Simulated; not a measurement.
# N_O in Al2O3 (R-3c), charge +1, part 2 of 2

Aim: the structure, spin and electronic states of N_O in Al2O3 (R-3c) with charge +1. The model is a cell of 80 host atoms with 1 O taken out and 1 N put in.

Plane-wave PAW DFT, PBEsol; relaxation and single points of a defect supercell at fixed charge in a uniform background.

So far: Set-up; Relaxation, PBEsol.

**3. Levels and charges at this geometry**

Level of this step: plane-wave PAW DFT, PBEsol; single point of a charged defect supercell on the structure relaxed with PBEsol; PAW set soft_1.

Defect states can disperse in a cell of this size, so the energy is taken again at a 2×2×2 shifted mesh, on the relaxed structure. This run also reports how far each state near the gap is spread.

The sampling is now a 2×2×2 shifted mesh.

Contents of qp1.point/input.yaml:

```yaml
crystal:
  checkpoint: "../qp1.relax.run"
  host: checkpoint
total_charge: 1
basis:
  ecutwfc: 420
  xc_grid: 2
hamiltonian:
  xc: pbesol
  pseudopotentials: { kind: paw, paw: { folder: soft_1 }, xc_functional: pbe }
kpoints:
  mp_grid: { grid: [2, 2, 2], shift: [0.5, 0.5, 0.5] }
scf:
  occupations: { method: fermi_dirac, width: 0.01 }
  max_iter: 100
output:
  forces: true
  eigenvalues: true
  charged_corrections:
    epsilon: [3.29, 3.29, 3.26]
    static_epsilon: [9.66, 9.66, 11.75]
    defect_position: [0.625, 0.277916, 0.472084]
  eigenstates: { localisation: true }
  populations: true
  band_densities: [{ bands: [v1, v1] }, { bands: [c1, c1] }]
  write_density: true
  write_potential: true
  volumetric_format: npy
checkpoint:
  read: "../qp1.relax.run"
  write: "../qp1.point.run"
  compress: false
  write_wavefunctions: false
  write_every: 100000
```

Command:

```console
$ dft run input.yaml --threads 4 --pin off --max-ram 7536MiB --backend cpu --events-out ev --progress --plain --runs-dir out
```

Numbers of over 12 decimals in the logs are rounded to 6 here.

Output:

```text
[...]
crystal.checkpoint: the structure is that of <dir>, a `relax` run, at its step 20: its result, under pbesol at a charge of 1 e; 80 atoms read, 0 with a starting moment; crystal.structure_sha256 for this input is
[...]
Crystal: 80 atoms, lattice volume = 684.717 Å³
Basis set: ecut = 420 eV, 13355 PW (Γ), exchange–correlation on 144×144×144 points (8 copies of the dense FFT grid, shifted against one another)
Bands: 271, of which v1, the nominal top of the filled ones, is band 191 counted from 1 (190 counted from 0)
Symmetry: 1 space group operations
[...]
k-points: 4 of 8 (time reversal used)
[...]
Stability of the state it starts from, as read at its close in the unpolarized treatment: not read negative (Ritz values of 1 − χ₀K, real part plus size of imaginary part, from 1.1 to 1.4, by its mixing steps under no symmetry)
[...]
iter 1 solved again at ethr=1.80e-7 eV; its pass at ethr=3.10e-3 eV (dr2=6.87e-4 eV) is discarded
[...]
SCF iter   6: F=-43653.899738 eV  HF=-43653.899738 eV  |F-HF|=6.18e-10  |Δ(HF+E_count)|=   2.39e-9  Δρ=5.68e-7  dr2=2.08e-9  ethr=5.18e-12  ⟨swp⟩=10.0  Hψ=6952  notcnv=0
SCF 1 converged in 6 iterations: F = -43653.899738 eV  dr2 = 2.08e-9
[...]
SCF converged after 6 iterations
Free energy (F): -43653.899738 eV
[...]
Internal energy: -43653.899738 eV  (E = F + TS)
E sigma→0 (E₀):  -43653.899738 eV
Fermi energy:    9.658892 eV
[...]
--- Forces (eV/Å), atoms counted from 1 ---
  atom   1  Al     0.00075000    -0.00184459     0.00737596
  atom   2  Al     0.00217162    -0.00160019    -0.00225602
  [... 13 atoms left out ...]
  atom  16  O      0.00268586    -0.00168494    -0.00612177
  [... 1 atom left out ...]
  atom  18  O     -0.00307478     0.01104967     0.00286812
  [... 22 atoms left out ...]
  atom  41  Al     0.00633434     0.01009219     0.00289414
  [... 3 atoms left out ...]
  atom  45  O      0.00258453     0.00146914    -0.00035338
  [... 3 atoms left out ...]
  atom  49  N     -0.01224141     0.00291050    -0.03106762
  [... 3 atoms left out ...]
  atom  53  Al    -0.00325682    -0.00870272     0.00977402
  atom  54  Al     0.00061393    -0.01237078    -0.00421477
  [... 2 atoms left out ...]
  atom  57  O     -0.00208525     0.00593397     0.02101084
  [... 22 atoms left out ...]
  atom  80  O     -0.00764535    -0.00825065     0.00579956
  max |Σ_I F_I| component: 2.13e-6 eV/Å
[...]
F Makov-Payne    = n/a  (the rows are of the electrons' constant alone; dft place-levels tells what screens the charge)
[...]
--- Band table (eV) ---
[...]
[... further k-points left out ...]
--- Löwdin populations: 80 sites ---
  site symbol       q [e]
     0     Al      1.7351
     1     Al      1.7799
  [... 13 atoms left out ...]
    15      O      6.7746
  [... 1 atom left out ...]
    17      O      6.7686
  [... 22 atoms left out ...]
    40     Al      1.7741
  [... 3 atoms left out ...]
    44      O      6.7631
  [... 3 atoms left out ...]
    48      N      5.5522
  [... 3 atoms left out ...]
    52     Al      1.7411
    53     Al      1.7301
  [... 2 atoms left out ...]
    56      O      6.4636
  [... 22 atoms left out ...]
    79      O      6.7723
  spilling = 0.007817 (of n_electrons = 382.000000)
--- Band densities, each state counted as filled ---
  window                                       electrons  max residual (eV)  cut levels
  bands: [v1, v1]                               2.000000            8.8e-10           0
  bands: [c1, c1]                               2.000000             1.1e-5           0
```

Wall time 41 s (4 threads of Intel Xeon Platinum 8223CL at 3.00GHz (Skylake/Cascade Lake), shared host); peak memory 3.6 GiB.

Under PBEsol at a 2×2×2 shifted mesh the largest force component on this structure is 0.03 eV/Å.

States next to the filling edge at the first k-point, on the run's own zero (eigenstates.tsv). The participation number counts the atoms that a state is spread over, of 80; bands count from 0.

```
spin  band  energy (eV)  occupation  participation  largest share on  share
both   185        7.291        2.00           33.1               O46   0.07
both   186        7.304        2.00           39.8               O46   0.06
both   187        7.388        2.00           42.5               O27   0.04
both   188        7.471        2.00           47.1               O29   0.04
both   189        7.595        2.00           10.6               N49   0.26
both   190        8.003        2.00            4.7               N49   0.44
both   191       11.323        0.00            3.6               N49   0.43
both   192       13.784        0.00           68.0               O57   0.04
both   193       15.158        0.00           31.1              Al12   0.10
both   194       15.592        0.00           33.4              Al12   0.12
both   195       16.340        0.00           54.0               O36   0.05
```

Under PBEsol at the first k-point of a 2×2×2 shifted mesh, the highest filled state is spread over 5 of 80 atoms, and the lowest empty one, 3.32 eV above it, is spread over 4 of 80 atoms.

Löwdin populations of the atoms near the centre, and their excess over far atoms of the same element, which can also hold differences between inequivalent host sites (the log counts sites from 0):

```csv
atom,distance from the centre (Å),electrons,excess
N49,0.38,5.552,-
Al41,1.92,1.774,0.039
Al2,1.95,1.780,0.045
O57,2.00,6.464,-0.304
Al53,2.03,1.741,0.006
Al54,2.07,1.730,-0.005
O80,2.58,6.772,0.004
O16,2.60,6.775,0.007
```

Smooth density of the highest filled band in the ac plane at fractional y = 0.278, through the centre, with atoms of Al and O and N within 0.45 Å of it.

Values in units of 1e-1 Å⁻³, 13 rows by 16 columns, each cell a mean:
```
0.0 0.0 0.0 0.0 0.0 0.0 0.0 0.0 0.0 0.0 0.0 0.0 0.0 0.0 0.0 0.0
0.0 0.0 0.0 0.0 0.0 0.0 0.0 0.0 0.0 0.0 0.0 0.0 0.0 0.0 0.0 0.0
0.0 0.0 0.0 0.0 0.0 0.0 0.0 0.0 0.0 0.0 0.0 0.0 0.0 0.0 0.0 0.0
0.0 0.0 0.0 0.0 0.0 0.0 0.0 0.0 0.1 0.1 0.0 0.0 0.0 0.0 0.0 0.0
0.0 0.0 0.0 0.0 0.0 0.0 0.0 0.1 0.2 0.1 0.0 0.0 0.0 0.0 0.0 0.0
0.0 0.0 0.0 0.0 0.0 0.1 0.1 0.1 1.7 4.6 0.6 0.0 0.0 0.0 0.0 0.0
0.0 0.0 0.1 0.0 0.0 0.1 0.3 0.0 0.6 4.9 1.7 0.3 0.0 0.0 0.0 0.0
0.0 0.0 0.0 0.0 0.0 0.0 0.0 0.0 0.0 0.0 0.2 0.5 0.2 0.0 0.0 0.0
0.0 0.0 0.0 0.0 0.0 0.0 0.0 0.0 0.0 0.0 0.0 0.1 0.1 0.0 0.0 0.0
0.0 0.0 0.0 0.0 0.0 0.0 0.0 0.0 0.0 0.0 0.0 0.0 0.0 0.0 0.0 0.0
0.0 0.0 0.0 0.0 0.0 0.0 0.0 0.0 0.0 0.0 0.0 0.0 0.0 0.0 0.0 0.0
0.0 0.0 0.0 0.0 0.0 0.0 0.0 0.0 0.0 0.0 0.0 0.0 0.0 0.0 0.0 0.0
0.0 0.0 0.0 0.0 0.0 0.0 0.0 0.0 0.0 0.0 0.0 0.0 0.0 0.0 0.0 0.0
```
Columns run along a (10.3 Å), rows up along c (10.3 Å). Atoms in or near the plane, at fractional coordinates: Al at (0.32, 0.33), O at (0.38, 0.01), O at (0.13, 0.47), Al at (0.32, 0.82), O at (0.37, 0.53), O at (0.12, 0.97), Al at (0.83, 0.32), O at (0.87, 0.03), N at (0.61, 0.49), Al at (0.82, 0.82), O at (0.62, 0.97).

Smooth density of the lowest empty band in the ac plane at fractional y = 0.278, through the centre, with atoms of Al and O and N within 0.45 Å of it.

Ten steps, logarithmic in the rise over the least value, from '_' (0.00 Å⁻³) to '@' (0.65 Å⁻³), each cell a mean:
```
____________________::--::______..::::..__________________
______________________..__________..--..__________________
__________________________........________________________
________________________....::::::..______________________
__________________________..::----::..____________________
____________________________..::::::::..__________________
______________________________..........__________________
______________________________--====..____________________
____________________________..::--==--..__________________
____________________________::++****==..__________________
______________________________==##@@@@**--________________
______________________..____..::==##%%##++::______________
____________________________::==**%%@@##--..______________
____________________________..--++##%%%%**--..____________
______________________________..--==******++--..__________
__________________________________::--==++++==::__________
____________________________________..::------::..________
________________________________________........__________
__________________________________________________________
__________________________________________________________
__________________________________________________________
__________________________________________________________
__________________________________________________________
____________________..::__________......__________________
```
Columns run along a (10.3 Å), rows up along c (10.3 Å). Atoms in or near the plane, at fractional coordinates: Al at (0.32, 0.33), O at (0.38, 0.01), O at (0.13, 0.47), Al at (0.32, 0.82), O at (0.37, 0.53), O at (0.12, 0.97), Al at (0.83, 0.32), O at (0.87, 0.03), N at (0.61, 0.49), Al at (0.82, 0.82), O at (0.62, 0.97).

Valence density in the ac plane at fractional y = 0.278, through the centre, with atoms of Al and O and N within 0.45 Å of it. It is the smooth field of the valence electrons, not physical close to the nuclei.

Values in e/Å³, 13 rows by 16 columns, each cell a mean:
```
0.3 2.9 5.2 1.2 0.3 1.2 2.1 0.6 0.4 3.1 5.3 1.1 0.3 1.0 1.4 0.4
0.2 0.2 0.7 0.7 0.2 0.1 0.3 0.2 0.1 0.2 0.9 0.7 0.2 0.1 0.2 0.2
0.6 0.4 0.1 0.1 0.1 0.1 0.1 0.2 0.1 0.1 0.1 0.1 0.1 0.1 0.2 0.3
0.4 0.7 0.3 0.1 0.1 0.1 0.2 0.2 0.5 0.6 0.2 0.0 0.1 0.1 0.2 0.2
0.1 0.2 0.2 0.2 0.2 0.1 0.1 0.1 0.4 0.9 0.6 0.2 0.1 0.1 0.1 0.1
0.4 1.0 0.5 0.2 0.7 1.5 0.5 0.2 0.7 1.6 0.9 0.3 0.5 1.2 0.6 0.2
0.6 4.0 4.7 0.7 0.4 2.1 1.9 0.4 0.4 2.1 2.6 0.8 0.4 1.8 2.1 0.5
0.2 0.8 2.7 1.3 0.3 0.3 0.6 0.3 0.1 0.2 0.6 0.6 0.3 0.3 0.6 0.4
0.3 0.2 0.2 0.2 0.2 0.1 0.1 0.2 0.3 0.2 0.1 0.1 0.1 0.1 0.1 0.2
0.6 0.8 0.2 0.1 0.1 0.2 0.2 0.3 0.6 0.8 0.2 0.0 0.1 0.2 0.2 0.2
0.2 0.5 0.4 0.1 0.1 0.1 0.1 0.2 0.2 0.4 0.3 0.1 0.1 0.1 0.1 0.2
0.2 0.3 0.2 0.2 0.3 0.3 0.1 0.1 0.2 0.3 0.2 0.2 0.4 0.4 0.2 0.1
0.7 2.8 1.7 0.3 0.6 2.4 1.6 0.3 0.7 2.6 1.5 0.3 0.7 2.6 1.4 0.3
```
Columns run along a (10.3 Å), rows up along c (10.3 Å). Atoms in or near the plane, at fractional coordinates: Al at (0.32, 0.33), O at (0.38, 0.01), O at (0.13, 0.47), Al at (0.32, 0.82), O at (0.37, 0.53), O at (0.12, 0.97), Al at (0.83, 0.32), O at (0.87, 0.03), N at (0.61, 0.49), Al at (0.82, 0.82), O at (0.62, 0.97).

From the caveats of place-levels on the PBEsol run of this state at a 2×2×2 shifted mesh, each cut to its opening words:

- charge +1: its alignment with the host at atomic sites is doubtful: the mean over the far sites moves by +0.0535 eV from their farther parts to their nearer, more than [...]
- charge +1: its displacements don't fall off away from the defect: farther atoms stand 0.035 Å off the host's places

**4. What came out**

| Quantity | Value |
| --- | --- |
| charge | +1 |
| total moment | none, the run has no spin polarisation |
| energy gained in the first finished relaxation of this state as set up | 2.67 eV, from the randomly displaced start |
| largest displacement from the ideal sites | 0.76 Å |
| neighbours of N49 | O 1.63, Al 1.91, Al 1.96, Al 1.97, Al 2.26, O 2.55 Å |
| correction by place-levels, image charge and alignment (PBEsol) | 0.17 eV |
| move of N49 off its site | 0.38 Å |
| highest filled state at the first k-point | spread over 5 of 80 atoms |
| lowest empty state at the first k-point | 3.32 eV above it, spread over 4 of 80 atoms |

In words: At charge +1 the cell relaxes by 2.67 eV from its start (a figure that depends in part on that start) in its first finished relaxation; after the last one (PBEsol) atoms stand up to 0.76 Å from the ideal sites; at the first k-point the highest filled state is spread over 5 of 80 atoms and the lowest empty one lies 3.32 eV above it. place-levels (PBEsol) holds charge +1 at 0 μB (lowest) and 2 μB (0.11 eV over the lowest), and puts (+1/0) at 0.47 eV above the valence top, with a gap of 6.04 eV. The energy fell by 2.668 eV from the randomly displaced start; against the sites as typed, O57 ends farthest off, by 0.76 Å, once the mean shift is taken out. Against a neutral run at the same places, place-levels reads the difference in charge as narrow (1.34 Å where it is widest against the cell, wide from 1.36 Å); the carrier so read can be that of either run. Limits: PBEsol makes the gap too small and tends to spread out bound carriers.

[Logs are printed without paths, hosts, clocks, repeated set-up lines and the standing remarks that a program may print on its own settings, such as how far it seeks lower states.]

[Hosts, paths, dates, database ids (printed as entryN), source tags and the programs' standing remarks are cut or masked in the printed files.]

[A defect's name tells the site on which it was built; relaxed atoms can leave that site.]

[For some hosts the program warned that the k-mesh of the response run may be too coarse for force constants and the static dielectric constant; such warnings are not shown here.]
